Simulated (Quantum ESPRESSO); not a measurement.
# Li2O: optical spectrum from first principles, part 3 of 3

Aim: the dielectric function of Li2O, and the optical constants that follow from it.

Quantum ESPRESSO 7.5; DFT, PBE, plane waves with norm-conserving potentials (PseudoDojo), scalar-relativistic, independent-particle optical response without local fields and without the non-local commutator.

So far. Step 2 (Ground state): There is a gap, 5.02 eV on this mesh (points off the mesh can give less), so no carriers' term is needed.

### Step 5. Dielectric function

The spectrum is a sum over vertical transitions between filled and empty bands at the fixed density, so many empty bands are needed.

This step: DFT, PBE, plane waves with norm-conserving potentials (PseudoDojo), scalar-relativistic, independent-particle optical response without local fields and without the non-local commutator (Quantum ESPRESSO 7.5).

epsilon.in

```
&inputpp
  prefix = 'x'
  outdir = './tmp'
  calculation = 'eps'
/
&energy_grid
  smeartype = 'gauss'
  intersmear = 0.4
  wmin = 0.0
  wmax = 22
  nw = 500
/
```

Run with:

```console
$ mpirun -n 4 epsilon.x -nk 4 -in epsilon.in
```

Log:

```text
[banner, memory and clock lines left out]

     Broadcasting variables...

     IMPORTANT: XC functional enforced from input :
     Exchange-correlation= PBE
                           (   1   4   3   4   0   0   0)
     Any further DFT definition will be discarded

     G-vector sticks info

     Fermi energy [eV] is:  2.84196
     The system is a dielectric...
     metallic system: redefining wmin =     0.000000

     Performing eps calculation...

     xx,yy,zz plasmon frequences [eV] are:    15.852609787   15.852609786   15.852609787
```

Elapsed: 1.7 s, on 4 MPI ranks of Arm Neoverse V1, shared host; peak memory 0.04 GiB.

Numbers from this step:

```
electronic dielectric constant ε∞, mean over x, y and z (by symmetry where fewer were run) : 3.513
main peak of Im epsilon, first axis                                                        : 7.388 eV
```

Some rows of epsi_x.dat:

```text
# energy grid [eV]     epsi_x  epsi_y  epsi_z
#
    0.176352705    0.002338107    0.002338107    0.002338107
    1.234468938    0.017280522    0.017280522    0.017280522
    2.292585170    0.037147295    0.037147295    0.037147295
    3.350701403    0.071438954    0.071438954    0.071438954
    4.408817635    0.158197050    0.158197051    0.158197050
    5.466933868    0.991326782    0.991326784    0.991326778
    6.525050100    3.830397741    3.830397738    3.830397739
    7.583166333    5.471354643    5.471354642    5.471354642
    8.641282565    4.100115240    4.100115240    4.100115238
    9.699398798    0.888372770    0.888372769    0.888372769
   10.757515030    2.462854059    2.462854060    2.462854063
   11.815631263    3.365124054    3.365124054    3.365124054
   12.873747495    3.942232450    3.942232450    3.942232450
   13.931863727    2.790784805    2.790784804    2.790784805
   14.989979960    1.464891190    1.464891190    1.464891190
   16.048096192    1.021235030    1.021235029    1.021235029
   17.106212425    0.929627331    0.929627331    0.929627331
   18.164328657    0.871597337    0.871597337    0.871597337
   19.222444890    0.729024302    0.729024302    0.729024302
   20.280561122    0.503292727    0.503292727    0.503292727
   21.338677355    0.355178806    0.355178806    0.355178806
```

Values under the direct gap are tails of Lorentzian lines. The Im ε, any direction by photon energy; read off at these points:

photon energy (eV), Im ε, any direction and a bar:
```
     0.00       0.00 
     0.50       0.01 
     1.00       0.01 
     1.50       0.02 
     2.00       0.03 
     2.50       0.04 
     3.00       0.06 
     3.50       0.08 
     4.00       0.11 #
     4.50       0.17 #
     5.00       0.33 ##
     5.50       1.08 #####
     6.00       2.07 ##########
     6.50       3.69 ##################
     7.00       5.92 #############################
     7.41       6.13 ##############################
     7.50       5.85 #############################
     8.00       4.87 ########################
     8.50       4.29 #####################
     9.00       2.80 ##############
     9.50       1.19 ######
    10.00       0.73 ####
    10.50       1.37 #######
    11.00       3.36 ################
    11.50       3.63 ##################
    12.00       3.27 ################
    12.50       3.40 #################
    12.79       3.99 ####################
    13.00       3.87 ###################
    13.50       3.10 ###############
    14.00       2.75 #############
    14.50       1.84 #########
    15.00       1.45 #######
    15.50       1.19 ######
    16.00       1.06 #####
    16.50       0.86 ####
    17.00       0.94 #####
    17.50       0.88 ####
    18.00       0.98 #####
    18.50       0.69 ###
    19.00       0.76 ####
    19.50       0.78 ####
    20.00       0.53 ###
    20.50       0.50 ##
    21.00       0.46 ##
    21.50       0.32 ##
    22.00       0.38 ##
```

Table of Re ε, any direction by photon energy:

```
photon energy (eV)  Re ε, any direction
                 0                 3.51
                 1                 3.55
                 2                 3.65
                 3                 3.87
                 4                 4.27
                 5                 5.17
                 6                 6.31
                 7                 4.32
                 8                 1.42
                 9               -0.454
                10                 1.66
                11                 2.96
                12                 1.26
                13                0.378
                14               -0.739
                15               -0.662
                16               -0.281
                17               0.0623
                18               0.0339
                19                0.152
                20                0.148
                21                0.260
                22                0.511
```

The loss function −Im 1/ε at q → 0, any direction has structure finer than the step of the table below, so its rows give means over 0.5 eV, whole bins alone (the curve runs from 0 to 22 eV). Peaks (eV: height): 9.52: 0.790, 18.43: 1.41, 20.10: 1.78.

Values under the direct gap are tails of Lorentzian lines. The loss function −Im 1/ε at q → 0, any direction by energy loss; means over each step:

```
energy loss (eV)  loss function −Im 1/ε at q → 0, any direction
             0.5                                         5.4e-4
             1.0                                        0.00109
             1.5                                        0.00168
             2.0                                        0.00231
             2.5                                        0.00302
             3.0                                        0.00384
             3.5                                        0.00485
             4.0                                        0.00618
             4.5                                        0.00820
             5.0                                         0.0128
             5.5                                         0.0294
             6.0                                         0.0474
             6.5                                         0.0628
             7.0                                          0.106
             7.5                                          0.148
             8.0                                          0.187
             8.5                                          0.228
             9.0                                          0.360
             9.5                                          0.684
            10.0                                          0.256
            10.5                                          0.123
            11.0                                          0.171
            11.5                                          0.224
            12.0                                          0.263
            12.5                                          0.251
            13.0                                          0.253
            13.5                                          0.308
            14.0                                          0.349
            14.5                                          0.455
            15.0                                          0.583
            15.5                                          0.764
            16.0                                          0.887
            16.5                                           1.09
            17.0                                           1.05
            17.5                                           1.06
            18.0                                           1.05
            18.5                                           1.31
            19.0                                           1.24
            19.5                                           1.34
            20.0                                           1.69
            20.5                                           1.53
            21.0                                           1.60
            21.5                                           1.27
```

The reflectivity at normal incidence, any direction has structure finer than the step of the table below, so its rows give means over 0.5 eV, whole bins alone (the curve runs from 0 to 22 eV). Peaks (eV: height): 8.86: 28.7, 14.24: 33.4, 18.25: 17.7, 19.62: 16.1.

Reflectivity at normal incidence, any direction against photon energy; means over each step:

```
photon energy (eV)  reflectivity at normal incidence, any direction (%)
               0.5                                                 9.29
               1.0                                                 9.39
               1.5                                                 9.56
               2.0                                                 9.81
               2.5                                                 10.2
               3.0                                                 10.6
               3.5                                                 11.3
               4.0                                                 12.1
               4.5                                                 13.3
               5.0                                                 15.2
               5.5                                                 17.9
               6.0                                                 19.9
               6.5                                                 23.7
               7.0                                                 26.5
               7.5                                                 26.8
               8.0                                                 25.5
               8.5                                                 27.0
               9.0                                                 27.1
               9.5                                                 12.7
              10.0                                                 3.79
              10.5                                                 10.1
              11.0                                                 16.9
              11.5                                                 18.8
              12.0                                                 18.6
              12.5                                                 19.5
              13.0                                                 25.5
              13.5                                                 29.2
              14.0                                                 30.6
              14.5                                                 31.9
              15.0                                                 30.0
              15.5                                                 25.5
              16.0                                                 23.2
              16.5                                                 18.4
              17.0                                                 15.5
              17.5                                                 13.5
              18.0                                                 15.9
              18.5                                                 13.8
              19.0                                                 12.5
              19.5                                                 14.1
              20.0                                                 12.9
              20.5                                                 9.39
              21.0                                                 9.27
              21.5                                                 5.99
```

Table of refractive index n and extinction k by photon energy:

```
photon energy (eV)      n        k
               0.0   1.87        0
               0.5   1.88  0.00178
               1.0   1.88  0.00365
               1.5   1.89  0.00569
               2.0   1.91  0.00805
               2.5   1.94   0.0109
               3.0   1.97   0.0146
               3.5   2.01   0.0196
               4.0   2.07   0.0271
               4.5   2.15   0.0402
               5.0   2.27   0.0723
               5.5   2.45    0.220
               6.0   2.55    0.406
               6.5   2.70    0.683
               7.0   2.41     1.23
               7.5   2.07     1.42
               8.0   1.80     1.35
               8.5   1.53     1.40
               9.0   1.09     1.28
               9.5  0.877    0.679
              10.0   1.32    0.278
              10.5   1.82    0.376
              11.0   1.93    0.872
              11.5   1.72     1.06
              12.0   1.54     1.06
              12.5   1.60     1.06
              13.0   1.46     1.33
              13.5   1.12     1.38
              14.0   1.03     1.34
              14.5  0.771     1.19
              15.0  0.684     1.06
              15.5  0.660    0.903
              16.0  0.637    0.829
              16.5  0.636    0.676
              17.0  0.708    0.663
              17.5  0.730    0.606
              18.0  0.713    0.689
              18.5  0.658    0.527
              19.0  0.681    0.558
              19.5  0.659    0.590
              20.0  0.593    0.451
              20.5  0.646    0.386
              21.0  0.628    0.366
              21.5  0.670    0.238
              22.0  0.758    0.252
```

Optical constants at common wavelengths, from n + ik = √ε:

```
wavelength (nm)     n      k  R (%)     1/α
           1550  1.88  0.003    9.3   43 µm
           1064  1.89  0.004    9.4   20 µm
            800  1.90  0.006    9.6   11 µm
            365  2.00  0.018   11.1  1.6 µm
            308  2.07  0.028   12.1  887 nm
            248  2.27  0.072   15.2  273 nm
            193  2.67  0.611   22.9   25 nm
```

Below the direct gap, k and the depth come from the tails of the Lorentzian lines, not from transitions.

Rows near the edge hang on the gap, which this functional as a rule makes too small, and phonon-assisted absorption is left out.

### Step 6. Results

- electronic dielectric constant ε∞, mean over x, y and z (by symmetry where fewer were run) (independent particles): 3.51
- main peak of Im epsilon, first axis: 7.39 eV

In words: At this level (PBE, independent particles) Li2O has ε∞ = 3.51 and n = 1.88 at 1550 nm, and Im ε peaks at 7.4 eV. Distinct maxima of Im ε, read by a parabola through the highest points, lie at 6.92 eV (6.0), 7.39 eV (6.1), 11.53 eV (3.6) and 12.78 eV (4.0). Excitons and phonon-assisted transitions are missing, and so are local fields; PBE gaps are as a rule too small, which pulls the onset down and ε∞ up. epsilon.x leaves out the commutator of the non-local potential, so its intensities are off, as a rule too high. The sum runs over mesh points, so small or evenly spaced maxima can still be ripples of the mesh.

[Machine, clock, banner and «Message from routine» lines are left out of the logs.]

[Logs are printed without paths, hosts, clocks, repeated set-up lines and the standing remarks that a program may print on its own settings, such as how far it seeks lower states.]

[Hosts, paths, dates, database ids (printed as entryN), source tags and the programs' standing remarks are cut or masked in the printed files.]
